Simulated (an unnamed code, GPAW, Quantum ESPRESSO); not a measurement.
# Monolayer T-TiI2: surface electronic structure, part 2 of 3

How far below the vacuum do the levels of monolayer T-TiI2 lie, and where along the normal do they sit? Spin–orbit coupling is left out of the bands unless a step names it.

unnamed code, Quantum ESPRESSO 7.5 and GPAW 26.7.0; DFT, LDA, plane-wave PAW, default files, scalar-relativistic (the session's first sound run).

So far, work function, upper face (eV): step 3 (relaxation) 3.72; step 4 (layer-resolved bands, DOS and potential) 3.72.

## 5. With PBEsol

This step: DFT, PBEsol, plane-wave PAW, default files, scalar-relativistic (unnamed code).

The run is repeated with PBEsol on the same cell, to see how much the levels hang on the functional.

The input, input.yaml:

```yaml
crystal:
  lattice:
    - [3.8604399047, -3.0e-10, 0.0]
    - [-1.9302199521, 3.3432390274, 0.0]
    - [0.0, 0.0, 18.5265057851]
  atoms:
    - { symbol: I, position: [0.3333333333, 0.6666666667, 0.5897230529] }
    - { symbol: Ti, position: [0.0, 0.0, 0.5] }
    - { symbol: I, position: [0.6666666667, 0.3333333333, 0.4102769471] }
kpoints:
  mp_grid: { grid: [12, 12, 1] }
scf:
  occupations: { method: fermi_dirac, width: 0.05 }
  n_extra_bands: 8
hamiltonian:
  xc: pbesol
  pseudopotentials: { kind: paw }
output:
  forces: true
  write_potential: true
  volumetric_format: []
  eigenstates:
    kpoints:
      - [0.33333333, 0.33333333, 0.0]
      - [0.31666667, 0.31666667, 0.0]
      - [0.3, 0.3, 0.0]
      - [0.28333333, 0.28333333, 0.0]
      - [0.26666667, 0.26666667, 0.0]
      - [0.25, 0.25, 0.0]
      # [... 40 more points ...]
      - [0.36666667, 0.26666667, 0.0]
      - [0.35, 0.3, 0.0]
    e_range: [-8.0, 4.0]
    unfold:
      supercell_matrix: [[1, 0, 0], [0, 1, 0], [0, 0, 1]]
      layers:
        axis: 3
        edges: [0.194371, 0.432708, 0.467614, 0.532386, 0.567292, 0.805629]
```

On the command line:

```bash
$ dft run input.yaml --threads 4 --pin off --max-ram 12288MiB --backend cpu --events-out ev --progress --plain --runs-dir out
```

Elapsed: 4.6 s, on 4 threads of Intel Xeon Platinum 8488C (Sapphire Rapids), shared host; peak memory 0.67 GiB; 17 s of CPU time.

This step gave:

```
free energy               : -17340.3731 eV
energy at zero smearing   : -17340.3611 eV
smearing term TS          : 0.02406 eV
Fermi energy              : 1.550 eV
work function, upper face : 3.509 eV
work function, lower face : 3.509 eV
```

A(k,E), total over k along the path and E. Zero: Fermi level.

Ten even steps from '0' (0.0 eV⁻¹) to '9' (5.3 eV⁻¹), each cell a mean:
```
641112322356665433466433333356
123334455320002333311111112321
444333332000000012456665666654
776543223431113565321100001257
001234556679997521000000002310
000000000000000013332111231000
000000000000000000001222100000
000000000000000000000000000000
000000000000100000000000000000
000000000036663100000000000000
000000002331013332000000000000
000000244531013533432100000000
000135545557975565666544410000
654455433133133122123566797666
246641231310001322201244457532
323333332000000023233100001333
342113410000000001431000000143
854554333200000133344332233357
012200000123333200003211112320
000000000000000000000133331000
000000000000000000000000000000
000000000000000000000000000000
```
Columns: k along the path (Å⁻¹) from 0 to 2.57; rows upwards: E (eV) from -7.7 to 1.71.

Peaks of A(k,E) at the labelled points: for each region the eleven nearest the zero at most, each over 6 % of that point's highest, and the highest may be left out; weight and spread sum the levels within three half widths or 0.3 eV, so near peaks share levels. Peaks of the spectral function, the first 40 of 55 rows:

```csv
point,weight on,E (eV),A (1/eV),weight near the peak,rms spread of levels (eV)
K,total,-5.86,4.999,3,0.1
K,total,-5.64,8.451,3,0.1
K,total,-4.84,4.211,1,0
K,total,-4.2,7.968,2,0
K,total,0.44,8.942,3,0.068
K,total,1.48,8.029,2,0
K,top,-5.86,1.572,0.912,0.101
K,top,-5.64,2.518,0.912,0.101
K,top,-4.84,1.582,0.381,0
K,top,-4.2,2.182,0.546,0
K,top,0.44,0.514,0.155,0.061
K,top,1.48,0.792,0.198,0
K,middle,-5.84,0.531,0.394,0.09
K,middle,-5.64,1.246,0.394,0.09
K,middle,-4.2,1.792,0.453,0
K,middle,0.44,6.584,2.179,0.068
K,middle,1.48,5.105,1.271,0
Γ,total,-6.2,3.989,1,0
Γ,total,-3.7,11.38,3,0.017
Γ,total,-2.26,7.911,2,0
Γ,total,-0.2,9.257,3,0.056
Γ,total,1.62,7.99,2,0
Γ,top,-6.2,0.992,0.249,0
Γ,top,-3.72,2.892,0.765,0.017
Γ,top,-2.26,2.909,0.738,0
Γ,top,-0.1,0.603,0.202,0.058
Γ,top,1.62,1.396,0.348,0
Γ,middle,-6.2,1.275,0.32,0
Γ,middle,-3.7,2.582,0.664,0.013
Γ,middle,-0.2,6.09,1.845,0.052
Γ,middle,1.62,4.502,1.134,0
M,total,-4.36,5.361,2,0.064
M,total,-4.26,5.465,2,0.064
M,total,-3.94,4.572,2,0.15
M,total,-3.56,4.228,1,0
M,total,-0.9,3.973,1,0
M,total,0.6,4.413,2,0.115
M,total,0.84,4.47,2,0.115
M,total,1.74,4.402,2,0.13
M,top,-6.66,1.225,0.303,0
```

From the Fermi level. The planar mean, electrostatic potential by z:

z (Å), planar mean, electrostatic potential (eV) and a bar from the least value:
```
        0       3.51 ##############################
        1       3.51 ##############################
        2       3.51 ##############################
        3       3.51 ##############################
        4       3.51 ##############################
        5       3.48 ##############################
        6       2.97 ############################
        7      -3.35 ###########
        8      -4.87 ######
        9      -7.11 
       10      -5.36 #####
       11      -3.58 ##########
       12       0.93 #######################
       13       3.38 ##############################
       14       3.50 ##############################
       15       3.51 ##############################
       16       3.51 ##############################
       17       3.51 ##############################
       18       3.51 ##############################
```

Levels are drawn here with a half width of 0.08 eV, so heights of A(k,E) don't compare between steps with other widths.

The two runs compared:

| quantity | this run | base run | difference |
| --- | --- | --- | --- |
| work function, upper face (eV) | 3.5087 | 3.7241 | -0.215 |
| work function, lower face (eV) | 3.5087 | 3.7241 | -0.215 |

The two runs differ clearly in the work function, upper face: 3.51 eV against 3.72 eV.

## 6. Quantum ESPRESSO: self-consistent run

This step: DFT, LDA, plane waves, ultrasoft GBRV pseudopotentials, scalar-relativistic (Quantum ESPRESSO 7.5).

The main run's cell is run in Quantum ESPRESSO, with other potentials, to see which digits hang on the program.

The input, scf.in:

```
&control
  calculation = 'scf'
  prefix = 'pes'
  outdir = './tmp'
  pseudo_dir = './pp'
  tprnfor = .true.
/
&system
  ibrav = 0
  nat = 3
  ntyp = 2
  ecutwfc = 40.0
  ecutrho = 200.0
  occupations = 'smearing'
  nbnd = 21
  smearing = 'fd'
  degauss = 0.00367
/
&electrons
  conv_thr = 1.8e-08
  mixing_beta = 0.3
  electron_maxstep = 120
  mixing_mode = 'local-TF'
/
ATOMIC_SPECIES
I 126.9045 i_lda_v1.uspp.F.UPF
Ti 47.8670 ti_lda_v1.4.uspp.F.UPF
CELL_PARAMETERS angstrom
 3.860439905 -0.000000000 0.000000000
 -1.930219952 3.343239027 0.000000000
 0.000000000 0.000000000 18.526505785
ATOMIC_POSITIONS crystal
I 0.333333333 0.666666667 0.589723053
Ti -0.000000000 -0.000000000 0.500000000
I 0.666666667 0.333333333 0.410276947
K_POINTS automatic
12 12 1 0 0 0
```

On the command line:

```bash
$ OMP_NUM_THREADS=1 mpirun -n 4 pw.x -nk 4 -in scf.in > scf.out
```

This step gave:

- free energy: -3384.5986 eV
- Fermi energy: 0.6404 eV

## 7. Quantum ESPRESSO: planar potential

pp.x writes the bare plus Hartree potential and average.x takes its planar mean, whose flat part in the vacuum is the vacuum level.

The input, pp.in:

```
&inputpp
  prefix = 'pes'
  outdir = './tmp'
  filplot = 'v.dat'
  plot_num = 11
/
```

The input, average.in:

```
1
v.dat
1.0
400
3
3.779
```

On the command line:

```bash
$ OMP_NUM_THREADS=1 pp.x -in pp.in > pp.out
$ OMP_NUM_THREADS=1 average.x < average.in > average.out
```

This step gave:

```
work function, upper face : 3.737 eV
work function, lower face : 3.737 eV
```

From the Fermi level. Planar mean, electrostatic potential against z:

```csv
z (Å),"planar mean, electrostatic potential (eV)"
0.0,3.74
0.5,3.74
1.0,3.74
1.5,3.74
2.0,3.74
2.5,3.74
3.0,3.74
3.5,3.74
4.0,3.74
4.5,3.73
5.0,3.71
5.5,3.61
6.0,3.20
6.5,1.39
7.0,-6.59
7.5,-15.6
8.0,-12.1
8.5,-5.09
9.0,-9.68
9.5,-9.98
10.0,-5.04
10.5,-11.7
11.0,-15.7
11.5,-7.20
12.0,1.20
12.5,3.16
13.0,3.60
13.5,3.71
14.0,3.73
14.5,3.73
15.0,3.74
15.5,3.74
16.0,3.74
16.5,3.74
17.0,3.74
17.5,3.74
18.0,3.74
```

## 8. Projected DOS and spectra

projwfc.x splits the states by atom and shell, which the spectra need, since each shell has its own cross section.

The input, projwfc.in:

```
&projwfc
  prefix = 'pes'
  outdir = './tmp'
  filpdos = 'pes'
  ngauss = 0
  degauss = 0.01102
  DeltaE = 0.05
  Emin = -29.36
  Emax = 12.64
/
```

On the command line:

```bash
$ OMP_NUM_THREADS=1 mpirun -n 4 projwfc.x -in projwfc.in > projwfc.out
```

Numbers from this step:

```yaml
share_of_occupied_states_in_no_projected_shell: 0.0215 of the occupied states in the window
dos_at_the_fermi_level: 3.042 states/eV/cell
```

Maxima picked by a test of local sharpness, so broad peaks and shoulders can be missing; peaks within 0.45 eV of a curve's cut are left out. Valence peaks, by row:

```
photon energy (eV)  binding energy (eV)  height (% of the maximum within 13 eV)  main shell  its share (%)
              21.2                  5.7                                   59.34        I 5p          96.68
              21.2                 3.95                                     100        I 5p          92.94
              21.2               0.2504                                    29.2       Ti 3d          84.07
                60                14.25                                   9.399        I 5s          83.74
                60                 5.65                                   13.53       Ti 3d          54.25
                60                 3.95                                   37.31       Ti 3d          75.89
                60               0.2504                                     100       Ti 3d          99.38
               100                14.25                                   14.93        I 5s          89.66
               100                 3.95                                   34.03       Ti 3d          83.16
               100               0.2504                                     100       Ti 3d          99.33
              1487                 14.3                                   59.34        I 5s           97.9
              1487                  5.7                                   64.42        I 5p          93.39
              1487                 3.95                                     100        I 5p          97.46
              1487               0.2504                                   9.279        I 5p          51.09
              9252                 14.3                                   122.9        I 5s          99.02
              9252                  5.7                                   66.83        I 5p          89.94
              9252                 3.95                                     100        I 5p          97.38
              9252               0.2504                                   5.545        I 5p          85.42
```

Spectra as before, but with a recipe of its own (widths, and in some runs the light), which changes peak heights and what is resolved: Gaussian 0.15 eV, Lorentzian 0.2 eV plus 0.08 times the binding energy, linear light, analyser at 0°, emission 30° from the normal, Fermi edge at 300 K; some photon energies differ too.

## 9. Quantum ESPRESSO: bands

The bands are solved at chosen points on the fixed potential, and their plane-wave coefficients give each state's share by layer.

The input, bands.in:

```
&control
  calculation = 'bands'
  prefix = 'pes'
  outdir = './tmp'
  pseudo_dir = './pp'
  verbosity = 'high'
/
&system
  ibrav = 0
  nat = 3
  ntyp = 2
  ecutwfc = 40.0
  ecutrho = 200.0
  occupations = 'smearing'
  nbnd = 21
  smearing = 'fd'
  degauss = 0.00367
/
&electrons
  conv_thr = 1.8e-08
  mixing_beta = 0.3
  electron_maxstep = 120
  mixing_mode = 'local-TF'
  diago_full_acc = .true.
/
ATOMIC_SPECIES
I 126.9045 i_lda_v1.uspp.F.UPF
Ti 47.8670 ti_lda_v1.4.uspp.F.UPF
CELL_PARAMETERS angstrom
 3.860439905 -0.000000000 0.000000000
 -1.930219952 3.343239027 0.000000000
 0.000000000 0.000000000 18.526505785
ATOMIC_POSITIONS crystal
I 0.333333333 0.666666667 0.589723053
Ti -0.000000000 -0.000000000 0.500000000
I 0.666666667 0.333333333 0.410276947
K_POINTS crystal
48
 0.33333333 0.33333333 0.00000000 1
 0.31666667 0.31666667 0.00000000 1
 0.30000000 0.30000000 0.00000000 1
 0.28333333 0.28333333 0.00000000 1
 0.26666667 0.26666667 0.00000000 1
 0.25000000 0.25000000 0.00000000 1
 ! [... 40 more points ...]
 0.36666667 0.26666667 0.00000000 1
 0.35000000 0.30000000 0.00000000 1
```

On the command line:

```bash
$ OMP_NUM_THREADS=1 mpirun -n 4 pw.x -nk 4 -in bands.in > bands.out
```

A(k,E), total over k along the path and E. Zero: Fermi level.

Values in eV⁻¹, 12 rows by 16 columns, each cell a mean:
```
2.04 1.53 1.52 1.96 2.03 2.02 1.92 1.98 1.93 1.97 2.03 1.53 1.29 1.48 1.67 2.05
2.76 2.29 1.85 1.68 1.55 0.96 0.54 0.69 1.58 2.17 2.10 2.00 1.95 2.02 2.23 2.70
0.75 1.26 1.76 1.97 2.12 2.64 2.95 2.84 2.09 1.21 0.63 0.40 0.35 0.73 1.17 0.81
0.12 0.13 0.16 0.20 0.23 0.28 0.35 0.32 0.29 0.47 0.84 0.99 1.01 0.66 0.18 0.12
0.07 0.08 0.09 0.11 0.16 0.33 0.94 0.56 0.22 0.15 0.14 0.14 0.14 0.11 0.08 0.07
0.09 0.10 0.13 0.25 0.87 1.73 1.58 1.84 1.30 0.73 0.28 0.19 0.17 0.13 0.10 0.09
0.27 0.38 1.02 2.07 2.49 2.39 2.28 2.18 2.62 2.29 2.28 1.66 1.41 0.78 0.31 0.27
2.25 2.64 2.44 1.72 1.60 1.44 1.20 1.39 1.37 1.41 1.24 2.23 2.90 3.50 3.03 2.27
1.67 1.77 1.53 1.74 1.05 0.29 0.16 0.20 0.68 1.46 1.40 0.87 0.45 0.51 1.46 1.69
2.70 2.01 1.95 1.38 1.07 0.86 0.66 0.76 0.99 1.24 1.81 1.30 1.10 1.14 1.47 2.64
0.30 0.37 0.21 0.13 0.16 0.34 0.53 0.44 0.22 0.14 0.27 0.99 1.16 1.14 0.90 0.33
0.08 0.07 0.06 0.05 0.05 0.05 0.06 0.05 0.05 0.05 0.06 0.10 0.15 0.13 0.09 0.08
```
Columns: k along the path (Å⁻¹) from 0 to 2.57; rows upwards: E (eV) from -7.7 to 1.71.

Peaks of A(k,E) at the labelled points: for each region the eleven nearest the zero at most, each over 6 % of that point's highest, and the highest may be left out; weight and spread sum the levels within three half widths or 0.3 eV, so near peaks share levels. Peaks of the spectral function, the first 40 of 52 rows:

| point | weight on | E (eV) | A (1/eV) | weight near the peak | rms spread of levels (eV) |
| --- | --- | --- | --- | --- | --- |
| K | total | -5.62 | 5.072 | 3 | 0.102 |
| K | total | -4.8 | 2.542 | 1 | 0 |
| K | total | -4.16 | 4.419 | 2 | 0 |
| K | total | 0.42 | 5.475 | 3 | 0.071 |
| K | total | 1.46 | 4.383 | 2 | 0 |
| K | top | -5.62 | 1.506 | 0.898 | 0.103 |
| K | top | -4.8 | 0.913 | 0.375 | 0 |
| K | top | -4.16 | 1.226 | 0.55 | 0 |
| K | top | 0.44 | 0.395 | 0.2 | 0.062 |
| K | top | 1.46 | 0.583 | 0.269 | 0 |
| K | middle | -5.6 | 0.636 | 0.35 | 0.092 |
| K | middle | -4.16 | 0.871 | 0.404 | 0 |
| K | middle | 0.42 | 3.498 | 1.911 | 0.07 |
| K | middle | 1.46 | 2.198 | 0.997 | 0 |
| Γ | total | -6.16 | 2.158 | 1 | 0 |
| Γ | total | -3.68 | 6.36 | 3 | 0.015 |
| Γ | total | -2.22 | 4.359 | 2 | 0 |
| Γ | total | -0.18 | 5.708 | 3 | 0.058 |
| Γ | total | 1.62 | 4.419 | 2 | 0 |
| Γ | top | -6.16 | 0.541 | 0.25 | 0 |
| Γ | top | -3.68 | 1.627 | 0.768 | 0.015 |
| Γ | top | -2.22 | 1.554 | 0.721 | 0 |
| Γ | top | -0.12 | 0.472 | 0.242 | 0.059 |
| Γ | top | 1.62 | 1.016 | 0.458 | 0 |
| Γ | middle | -6.16 | 0.661 | 0.308 | 0 |
| Γ | middle | -3.68 | 1.204 | 0.566 | 0.012 |
| Γ | middle | -0.18 | 2.954 | 1.508 | 0.05 |
| Γ | middle | 1.62 | 1.852 | 0.858 | 0 |
| M | total | -5.92 | 2.276 | 1 | 0 |
| M | total | -4.22 | 3.95 | 3 | 0.172 |
| M | total | -3.94 | 3.185 | 4 | 0.306 |
| M | total | -3.54 | 2.611 | 2 | 0.194 |
| M | total | -0.88 | 2.202 | 1 | 0 |
| M | total | 0.62 | 2.914 | 2 | 0.115 |
| M | total | 0.8 | 2.933 | 2 | 0.115 |
| M | total | 1.74 | 2.9 | 2 | 0.122 |
| M | top | -6.62 | 0.668 | 0.296 | 0 |
| M | top | -5.92 | 0.752 | 0.334 | 0 |
| M | top | -4.22 | 1.117 | 0.848 | 0.172 |
| M | top | -3.92 | 0.929 | 1.174 | 0.31 |

Levels are drawn here with a half width of 0.15 eV, so heights of A(k,E) don't compare between steps with other widths.

[end of part 2 of 3]

[Logs are printed without paths, hosts, clocks, repeated set-up lines and the standing remarks that a program may print on its own settings, such as how far it seeks lower states.]

[Hosts, paths, dates, database ids (printed as entryN), source tags and the programs' standing remarks are cut or masked in the printed files.]

[Maps of the electrostatic potential energy from the unnamed code leave out the sawtooth potential of an applied field or a dipole correction, so their vacuum need not be flat; work functions include it.]
